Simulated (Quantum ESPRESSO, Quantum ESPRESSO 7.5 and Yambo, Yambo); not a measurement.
# SnS (Pnma): a self-consistent loop beyond G0W0, cycle by cycle

Aim: iterate the self-energy on SnS (Pnma) and follow the gap from cycle to cycle.

Main program and level: Quantum ESPRESSO 7.5 and Yambo 5.3.0; PBE and many-body steps on it, plane waves.

**What was measured.**

- Gap 1.39 eV: fundamental direct gap E0 on the Gamma-X line (zigzag direction), approximate; spectroscopic ellipsometry; 27 K; bulk crystal (single crystal, temperature-gradient growth) (“Anisotropic Behavior of Excitons in Single Crystal alpha-SnS”, 2020, arxiv:2007.03449).

- Gap 1.07 eV: experimental band gap of bulk SnS, quoted; ceramic (bulk SnS from earlier work) (quoted in “Enhanced Thermoelectric Performance of Tin(II) Sulfide Thin Films Prepared by Aerosol Assisted Chemical Vapor Deposition”, 2023, pmc:10131136).

- Gap 1.09 eV: fundamental indirect gap at room temperature; optical absorption; 300 K; bulk crystal (exfoliated Bridgman single crystal) (“Linear dichroism of the optical properties of SnS and SnSe van der Waals crystals”, 2024, arxiv:2409.17412).

- Gap 1.28 eV: direct optical gap for light polarized along zigzag (x), Gamma-X valley, Tauc plot; polarized reflection/transmission, direct Tauc plot; 300 K; bulk crystal (“Accessing valley degree of freedom in bulk Tin(II) sulfide at room temperature”, 2018, pmc:5899090).

- Gap 1.05 eV: indirect optical gap; diffuse reflectance UV-Vis spectroscopy; ceramic (sintered textured pellet) (“Topotactic anion-exchange in thermoelectric nanostructured layered tin chalcogenides with reduced selenium content”, 2018, pmc:5939836).

This is a selection; 5 further reports are not listed.

### 1. Starting point

Symmetry: Pnma, No. 62, orthorhombic system. Conventional cell: a = 11.200 Å, b = 3.987 Å, c = 4.334 Å, α = 90.00°, β = 90.00°, γ = 90.00°. Nearest to Sn lie 3 S at 2.63 to 2.67 Å. Nearest to S lie 3 Sn at 2.63 to 2.67 Å. Farther neighbours and most contacts between anions are not listed.

The cell and positions come from the Crystallography Open Database and are kept as given unless a step says otherwise.

### 2. Empty states on the mesh, 1×4×4 mesh, 188 bands

This step: Quantum ESPRESSO 7.5; DFT, PBE, plane waves, norm-conserving pseudopotentials.

The sums over transitions need many empty states on a uniform mesh; this step solves for them.

pw.in

```
&control
  calculation = 'nscf'
  prefix = 'x'
  outdir = 'o'
  pseudo_dir = 'pseudo'
/
&system
  ibrav = 0
  nat = 8
  ntyp = 2
  ecutwfc = 84.0
  nbnd = 188
  force_symmorphic = .true.
/
&electrons
  conv_thr = 1e-9
  electron_maxstep = 80
  diago_full_acc = .true.
  diago_thr_init = 5e-6
/
ATOMIC_SPECIES
  Sn 118.71 Sn.upf
  S 32.06 S.upf
CELL_PARAMETERS angstrom
  11.2000000000 0.0000000000 0.0000000000
  0.0000000000 3.9870000000 0.0000000000
  0.0000000000 0.0000000000 4.3340000000
ATOMIC_POSITIONS crystal
  Sn 0.1194000000 0.2500000000 0.1198000000
  Sn 0.3806000000 0.7500000000 0.6198000000
  Sn 0.6194000000 0.2500000000 0.3802000000
  Sn 0.8806000000 0.7500000000 0.8802000000
  S 0.8508000000 0.2500000000 0.4793000000
  S 0.6492000000 0.7500000000 0.9793000000
  S 0.3508000000 0.2500000000 0.0207000000
  S 0.1492000000 0.7500000000 0.5207000000
K_POINTS automatic
  1 4 4 0 0 0
```

Started as:

```
$ OMP_NUM_THREADS=1 mpirun -n 8 pw.x -nk 4 -in pw.in > pw.out
```

What it wrote:

```text
Program PWSCF v.7.5 starts

     This program is part of the open-source Quantum ESPRESSO suite
     for quantum simulation of materials; please cite
         "P. Giannozzi et al., J. Phys.:Condens. Matter 21 395502 (2009);
         "P. Giannozzi et al., J. Phys.:Condens. Matter 29 465901 (2017);
         "P. Giannozzi et al., J. Chem. Phys. 152 154105 (2020);
     in publications or presentations arising from this work. More details at

     Atomic positions and unit cell read from directory:
     o/x.save/

     Message from routine setup:
[...]
17.8838  17.8838  18.8917  18.8917  19.4292  19.4292  19.9251  19.9251
     [... 12 further rows ...]
    45.0177  45.0177  45.1687  45.1687  46.1619  46.1619  46.6551  46.6552
    46.7278  46.7279  47.4333  47.4343

          k = 0.0000 0.7023 0.0000 ( 16956 PWs)   bands (ev):

     [... further k-points ...]

     highest occupied, lowest unoccupied level (ev):     9.4552   10.4837

     XML data file, pseudopotentials, collected wavefunctions

=------------------------------------------------------------------------------=
   JOB DONE.
=------------------------------------------------------------------------------=
```

Run time: 49 s. Hardware: 8 MPI ranks of Arm Neoverse V2, shared host; peak memory 1.7 GiB; 6.5 min of CPU time.

This step gave:

| Property | Result |
| --- | --- |
| gap | 1.029 eV |
| k of the valence top | 0, 0, -0.5 |
| k of the conduction bottom | 0, 0, 0 |
| least direct gap | 1.418 eV |
| k points computed | 10 |
| lowest point of the top converged band, above the valence top | 37.01 eV |

On this mesh the gap is 1.029 eV.

The density comes from a self-consistent run that is not shown.

### 3. Conversion and set-up

This step: Yambo 5.3.0; conversion and set-up on PBE, plane waves, norm-conserving pseudopotentials.

The states are converted to the many-body program's format and the q mesh is built.

Started as:

```
$ (cd o/x.save; p2y > p2y.log; mv SAVE ../..); yambo > setup.log
```

What it wrote:

```text
 Yambo, version 5.3.0

 [02] CORE Variables Setup
 =========================

  [02.01] Unit cells
  ==================

  Cell kind             :  Unknown
  Atoms in the cell     :  Sn  S
  number of Sn atoms    :   4
  number of S  atoms    :   4

  List of atomic masses
  Mass of Sn    :  118.7100
  Mass of S     :  32.06000

  List of atomic coordinates    : [cc]
  Sn1       :  2.527093  1.883585  0.981171  order 1
  Sn2       :  8.055373  5.650754  5.076207  order 2
  Sn3       :  13.10956   1.88358   3.11387  order 3
  Sn4       :  18.63784   5.65075   7.20890  order 4
[...]
IBZ Q-points                                      :  10
 BZ  Q-points                                      :  16

 K/Q-points units:
 rlu = crystal or reduced units; cc = cartesian coordinates; iku = interal k-units

 Q [ 1]         [rlu]:  0.000000  0.000000  0.000000
 Q [ 2]         [rlu]:  0.000000  0.000000  0.250000
 Q [ 3]         [rlu]:  0.000000  0.000000 -0.500000
[...]
Q [ 8]         [rlu]:  0.000000 -0.500000  0.250000
 Q [ 9]         [rlu]:  0.000000 -0.500000 -0.500000
 Q [10]         [rlu]:  0.000000  0.250000 -0.250000

  [03.01] X indexes
  =================

   [03.01.01] Sigma indexes
   ========================

 [06] Game Over & Game summary
```

### 4. G0W0

G0W0 replaces the xc potential by the self-energy, built once from these orbitals. Only a window of levels is corrected, while the sums run over the empty bands that the input names.

This step: G0W0 on PBE, plane waves, norm-conserving pseudopotentials.

gw1.in

```
HF_and_locXC
gw0
dyson
ppa
em1d
rim_cut
RandQpts= 1000000
RandGvec= 1 RL
EXXRLvcs= 84 Ry
VXCRLvcs= 336 Ry
Chimod= "HARTREE"
% BndsRnXp
 1 | 188 |
%
NGsBlkXp= 6.5 Ry
% LongDrXp
 1 | 1 | 1 |
%
% GbndRnge
 1 | 188 |
%
DysSolver= "n"
ExtendOut
PPAPntXp= 27.21138 eV
% QPkrange
 3 | 3 | 55 | 58 |
 1 | 1 | 55 | 58 |
 4 | 4 | 55 | 58 |
%
```

Started as:

```
$ OMP_NUM_THREADS=2 mpirun -n 4 yambo -F gw1.in -J gw1 -C gw1 > gw1.log
```

What it wrote:

```text
 Yambo, version 5.3.0

 [02] CORE Variables Setup
 =========================

  [... cell, symmetries and grids as in the set-up ...]

  [02.05] Energies & Occupations
  ==============================

  [X] === General ===
  [X] Electronic Temperature                        :  0.000000  0.000000 [eV K]
  [X] Bosonic    Temperature                        :  0.000000  0.000000 [eV K]
  [X] Finite Temperature mode                       : no
  [X] El. density                                   :  0.57872E+24 [cm-3]
  [X] Fermi Level                                   :  9.455152 [eV]

  [X] === Gaps and Widths ===
  [X] Conduction Band Min                           :  1.028539 [eV]
  [X] Valence Band Max                              :  0.000000 [eV]
  [X] Filled Bands                                  :   56
  [X] Empty Bands                                   :   57  188
  [X] Direct Gap                                    :  1.417903 [eV]
  [X] Direct Gap localized at k                     :   4
  [X] Indirect Gap                                  :  1.028539 [eV]
  [X] Indirect Gap between kpts                     :  3  1
  [X] Last valence band width                       :  1.376442 [eV]
  [X] 1st conduction band width                     :  1.866989 [eV]

 [03] Transferred momenta grid and indexing
 ==========================================

 IBZ Q-points                                      :  10
 BZ  Q-points                                      :  16

 K/Q-points units:
 rlu = crystal or reduced units; cc = cartesian coordinates; iku = interal k-units

 Q [ 1]         [rlu]:  0.000000  0.000000  0.000000
 Q [ 2]         [rlu]:  0.000000  0.000000  0.250000
 Q [ 3]         [rlu]:  0.000000  0.000000 -0.500000
 Q [ 4]         [rlu]:  0.000000  0.250000  0.000000
 Q [ 5]         [rlu]:  0.000000  0.250000  0.250000
 Q [ 6]         [rlu]:  0.000000  0.250000 -0.500000
 Q [ 7]         [rlu]:  0.000000 -0.500000  0.000000
 Q [ 8]         [rlu]:  0.000000 -0.500000  0.250000
 Q [ 9]         [rlu]:  0.000000 -0.500000 -0.500000
 Q [10]         [rlu]:  0.000000  0.250000 -0.250000

 [04] Coloumb potential Random Integration (RIM)
 ===============================================

  [04.01] RIM initialization
  ==========================

  * Diagonal components only detected *

  8 x (sBL volume)        :  0.094964 [a.u.]
  sBZ random points       :  1000000
  Points outside the sBZ  :   7992674
  RL volume               :  0.189928 [a.u.]
  Integrated volume       :  0.190102 [a.u.]

  [04.02] RIM integrals
  =====================

  Gamma point sphere radius             :  0.082757 [a.u.]
  Points outside the sphere             :   799911
  [Int_sBZ(q=0) 1/q^2]*(Vol_sBZ)^(-1/3) =:  7.539806
                                 should be <:  7.795600

  Summary of Coulomb integrals for non-metallic bands |Q|[au] RIM/Bare

  Q [1] 0.100000E-4 0.967187 * Q [2] 0.191793 0.927919
  Q [4] 0.208485 0.979208 * Q [5] 0.283285 0.996965
  Q [10] 0.283285 0.996203 * Q [3] 0.383585 0.985322
  Q [7] 0.416970 1.000301 * Q [6] 0.436582 0.993767
  Q [8] 0.458964 1.000499 * Q [9] 0.566570 0.998812

 [05] Dipoles
 ============

  [05.01] Setup: observables and procedures
  =========================================

  [WARNING] [x,Vnl] slows the Dipoles computation. To neglect it rename the ns.kb_pp file

 [06] Dynamic Dielectric Matrix (PPA)
 ====================================

 [WR./gw1//ndb.pp]---------------------------------------------------------------
  Brillouin Zone Q/K grids (IBZ/BZ)                :  10  16  10  16
  RL vectors                                       :  20251 [WF]
  Coulomb cutoff potential                         : none
  Electronic Temperature                           :  0.000000 [K]
  Bosonic    Temperature                           :  0.000000 [K]
  PPA    diel. fun.  energies                      : Perdew, Burke & Ernzerhof(X)+Perdew, Burke & Ernzerhof(C)
  wavefunctions                                    : Perdew, Burke & Ernzerhof(X)+Perdew, Burke & Ernzerhof(C)
  Global Gauge                                     : length
  X matrix size                                    :   327
  X band range                                     :    1  188
  X e/h energy range                               : -1.000000 -1.000000 [eV]
  X Time ordering                                  : R
  X Hxc Kernel                                     : HARTREE
  X Drude frequency                                :  0.000000  0.000000
  X poles                                          :  100.0000 [o/o]
  RL vectors in the sum                            :  20251
  [r,Vnl] included                                 : yes
  Field direction                                  :  0.577350E-5  0.577350E-5  0.577350E-5
  BZ energy Double Grid                            : no
  BZ energy DbGd points                            : 0
  BZ Q point size factor                           : -1.000000
  X Optical Averaged directions                    : none

 [07] Local Exchange-Correlation + Non-Local Fock
 ================================================

 [VXC] Plane waves :  135803
 [EXS] Plane waves :  16895

 QP @ state[ 1 ] K range:  1  1
 QP @ state[ 1 ] b range:   55   58
 QP @ state[ 2 ] K range:   3   4
 QP @ state[ 2 ] b range:   55   58

 [xc] Functional : Perdew, Burke & Ernzerhof(X)+Perdew, Burke & Ernzerhof(C)
 [xc] LIBXC used to calculate xc functional
  PP Number of Atomic Species                      :  2
  NLCC RL compoments                               :  135803
  PP Number of Atomic Species                      :  2
  NLCC RL compoments                               :  135803

 [xc] E_xc :  -80.29914 [Ha]
      E_xc :  -160.5983 [Ry]

  Local XC kind (lXC) : Perdew, Burke & Ernzerhof(X)+Perdew, Burke & Ernzerhof(C)
  Non-Local XC kind (nlXC) : Hartree-Fock

  Corrections @ K [1] :  [eV]
 <55|nlXC|55> = -14.89518  0.14303E-16 <55|lXC|55> = -12.85923  0.18882E-15
 <56|nlXC|56> = -14.82284  0.41937E-17 <56|lXC|56> = -13.08226 -0.18882E-15
 <57|nlXC|57> = -6.966213 -0.27305E-17 <57|lXC|57> = -10.84747  0.23370E-20
 <58|nlXC|58> = -6.125289  0.23831E-17 <58|lXC|58> = -10.21076  0.18882E-15

  Corrections @ K [3] :  [eV]
 <55|nlXC|55> = -13.62257  0.57492E-17 <55|lXC|55> = -13.14223  0.47204E-16
 <56|nlXC|56> = -13.62258  0.55994E-17 <56|lXC|56> = -13.14225  0.94408E-16
[...]
Corrections @ K [4] :  [eV]
[...]
<56|nlXC|56> = -14.38457 -0.35882E-17 <56|lXC|56> = -13.38920  0.28323E-15
 <57|nlXC|57> = -7.270158 -0.56317E-17 <57|lXC|57> = -10.73847 -0.17702E-16
 <58|nlXC|58> = -6.847486 -0.10098E-17 <58|lXC|58> = -10.94599 -0.18882E-15

 [08] Dyson equation: Newton solver
 ==================================

  [08.01] G0W0 (W PPA)
  ====================

  [  GW  ] Bands range     :    1  188
  [GW/PPA] G damping       :  0.100000 [eV]

  QP @ state[ 1 ] K range:  1  1
  QP @ state[ 1 ] b range:   55   58
  QP @ state[ 2 ] K range:   3   4
  QP @ state[ 2 ] b range:   55   58

   Sc/G bands                                       :    1  188
   Sc/G damping                                     :  0.100000 ev
   Sc bands terminator                              : no
   Sx RL components                                 :  16895

   QP @ state[ 1 ] K range                          :  1  1
   QP @ state[ 1 ] b range                          :   55   58
   QP @ state[ 2 ] K range                          :   3   4
   QP @ state[ 2 ] b range                          :   55   58
   GF energies kind                                 : Perdew, Burke & Ernzerhof(X)+Perdew, Burke & Ernzerhof(C)
   GF WF`s kind                                     : Perdew, Burke & Ernzerhof(X)+Perdew, Burke & Ernzerhof(C)
   Xs energies kind                                 : Perdew, Burke & Ernzerhof(X)+Perdew, Burke & Ernzerhof(C)
   Xs WF`s kind                                     : Perdew, Burke & Ernzerhof(X)+Perdew, Burke & Ernzerhof(C)

 [11] Game Over & Game summary
```

Numbers from this step:

- G0W0 gap on the points computed: 1.246 eV
- starting gap on the mesh: 1.029 eV
- k of the valence top: 0, 0, -0.5
- k of the conduction bottom: 0, 0, 0
- least direct G0W0 gap on the computed points: 1.625 eV
- Z at the valence top: 0.7915
- Z at the conduction bottom: 0.8028

The gap on the mesh goes from 1.03 eV to 1.25 eV, a correction of +0.22 eV.

### 5. evGW0, cycle 1

This step: evGW0 on PBE, plane waves, norm-conserving pseudopotentials.

gw3.in, as its differences from gw1.in of step 4:

```diff
@@ -25,5 +25,4 @@
 % QPkrange
- 3 | 3 | 55 | 58 |
- 1 | 1 | 55 | 58 |
- 4 | 4 | 55 | 58 |
+ 1 | 10 | 52 | 61 |
 %
+GfnQPdb= "E < ./gw2/ndb.QP"
```

Started as:

```
$ OMP_NUM_THREADS=2 mpirun -n 4 yambo -F gw3.in -J gw3,gw1_W -C gw3 > gw3.log
```

What it wrote:

```text
 Yambo, version 5.3.0

 [02] CORE Variables Setup
 =========================

  [... cell, symmetries and grids as in the set-up ...]

  [02.05] Energies & Occupations
  ==============================

  [X] === General ===
  [X] Electronic Temperature                        :  0.000000  0.000000 [eV K]
  [X] Bosonic    Temperature                        :  0.000000  0.000000 [eV K]
  [X] Finite Temperature mode                       : no
  [X] El. density                                   :  0.57872E+24 [cm-3]
  [X] Fermi Level                                   :  9.455152 [eV]

  [X] === Gaps and Widths ===
  [X] Conduction Band Min                           :  1.028539 [eV]
  [X] Valence Band Max                              :  0.000000 [eV]
  [X] Filled Bands                                  :   56
  [X] Empty Bands                                   :   57  188
  [X] Direct Gap                                    :  1.417903 [eV]
  [X] Direct Gap localized at k                     :   4
  [X] Indirect Gap                                  :  1.028539 [eV]
  [X] Indirect Gap between kpts                     :  3  1
  [X] Last valence band width                       :  1.376442 [eV]
  [X] 1st conduction band width                     :  1.866989 [eV]

 [03] Transferred momenta grid and indexing
 ==========================================

 IBZ Q-points                                      :  10
 BZ  Q-points                                      :  16

 K/Q-points units:
 rlu = crystal or reduced units; cc = cartesian coordinates; iku = interal k-units

 Q [ 1]         [rlu]:  0.000000  0.000000  0.000000
 Q [ 2]         [rlu]:  0.000000  0.000000  0.250000
 Q [ 3]         [rlu]:  0.000000  0.000000 -0.500000
[...]
[G+QP] Direct Gap localized at k                  :   4
  [G+QP] Indirect Gap                               :  1.245663 [eV]
  [G+QP] Indirect Gap between kpts                  :  3  1
  [G+QP] Last valence band width                    :  1.697434 [eV]
  [G+QP] 1st conduction band width                  :  1.958811 [eV]

  [coarse-grid] Minimum Bare Gap        [ev]:  1.028539
  [coarse-grid] Minimum Gap Correction  [ev]:  0.217124

  Eqp @ K [ 1]
  -142.8198 -142.8198 -142.8198 -142.8198  -93.9987  -93.9987  -93.9987  -93.9987
  -93.99012 -93.99009 -93.98986 -93.98984 -93.94228 -93.94226 -93.94175 -93.94172
  -23.55452 -23.53406 -23.52990 -23.52085 -23.51667 -23.51055 -23.50992 -23.50600
[...]
Eqp @ K [ 2]
[...]
Eqp @ K [ 3]
[...]
Eqp @ K [ 8]
[...]
Eqp @ K [ 9]
[...]
[... 15 further rows ...]
   16.89632  17.30838  17.31907  17.57677  17.74491  18.15037  18.26751  18.70648
   18.76330  19.06921  19.40908  19.84148  19.93549  20.23775  20.47258  21.05061

 [07] Dipoles
 ============

  [07.01] Setup: observables and procedures
  =========================================

 [08] Dynamic Dielectric Matrix (PPA)
 ====================================

   Sc/G bands                                       :    1  188
   Sc/G damping                                     :  0.100000 ev
   Sc bands terminator                              : no
   Sx RL components                                 :  16895

   QP @ state[ 1 ] K range                          :   1  10
   QP @ state[ 1 ] b range                          :   52   61
   GF energies kind                                 : Perdew, Burke & Ernzerhof(X)+Perdew, Burke & Ernzerhof(C)+ E < ./gw2/ndb.QP + @E Fit
   GF WF`s kind                                     : Perdew, Burke & Ernzerhof(X)+Perdew, Burke & Ernzerhof(C)
   Xs energies kind                                 : Perdew, Burke & Ernzerhof(X)+Perdew, Burke & Ernzerhof(C)
   Xs WF`s kind                                     : Perdew, Burke & Ernzerhof(X)+Perdew, Burke & Ernzerhof(C)

 [13] Game Over & Game summary
```

Numbers from this step:

```
quasiparticle gap on the mesh                         : 1.285 eV
gap of the density functional on the mesh             : 1.029 eV
k of the valence top                                  : 0, 0, -0.5
k of the conduction bottom                            : 0, 0, 0
least direct quasiparticle gap on the computed points : 1.665 eV
Z at the valence top                                  : 0.7960
Z at the conduction bottom                            : 0.8081
```

Against G0W0 in Yambo (1×4×4 mesh, 188 bands, screening to 88.4 eV, Godby-Needs plasmon pole), the gap moves by +0.039 eV.

The program's own table gives 1.326 eV, which is too large where the input levels are shifted: this version takes Σc at the unshifted level E₀, yet steps from the shifted one. The value above is the Newton step from E₀, E₀ + Z(Σc + Σx − Vxc), rebuilt from the printed columns.

(Part 1 of 2 ends here.)

[Paths, hosts, dates, memory and timing lines, banners, echoed tables and standing remarks are left out of the program output.]

[Logs are printed without paths, hosts, clocks, repeated set-up lines and the standing remarks that a program may print on its own settings, such as how far it seeks lower states.]

[Runs of the session that timed out or met a known fault of the program may be left out.]

[Hosts, paths, dates, database ids (printed as entryN), source tags and the programs' standing remarks are cut or masked in the printed files.]
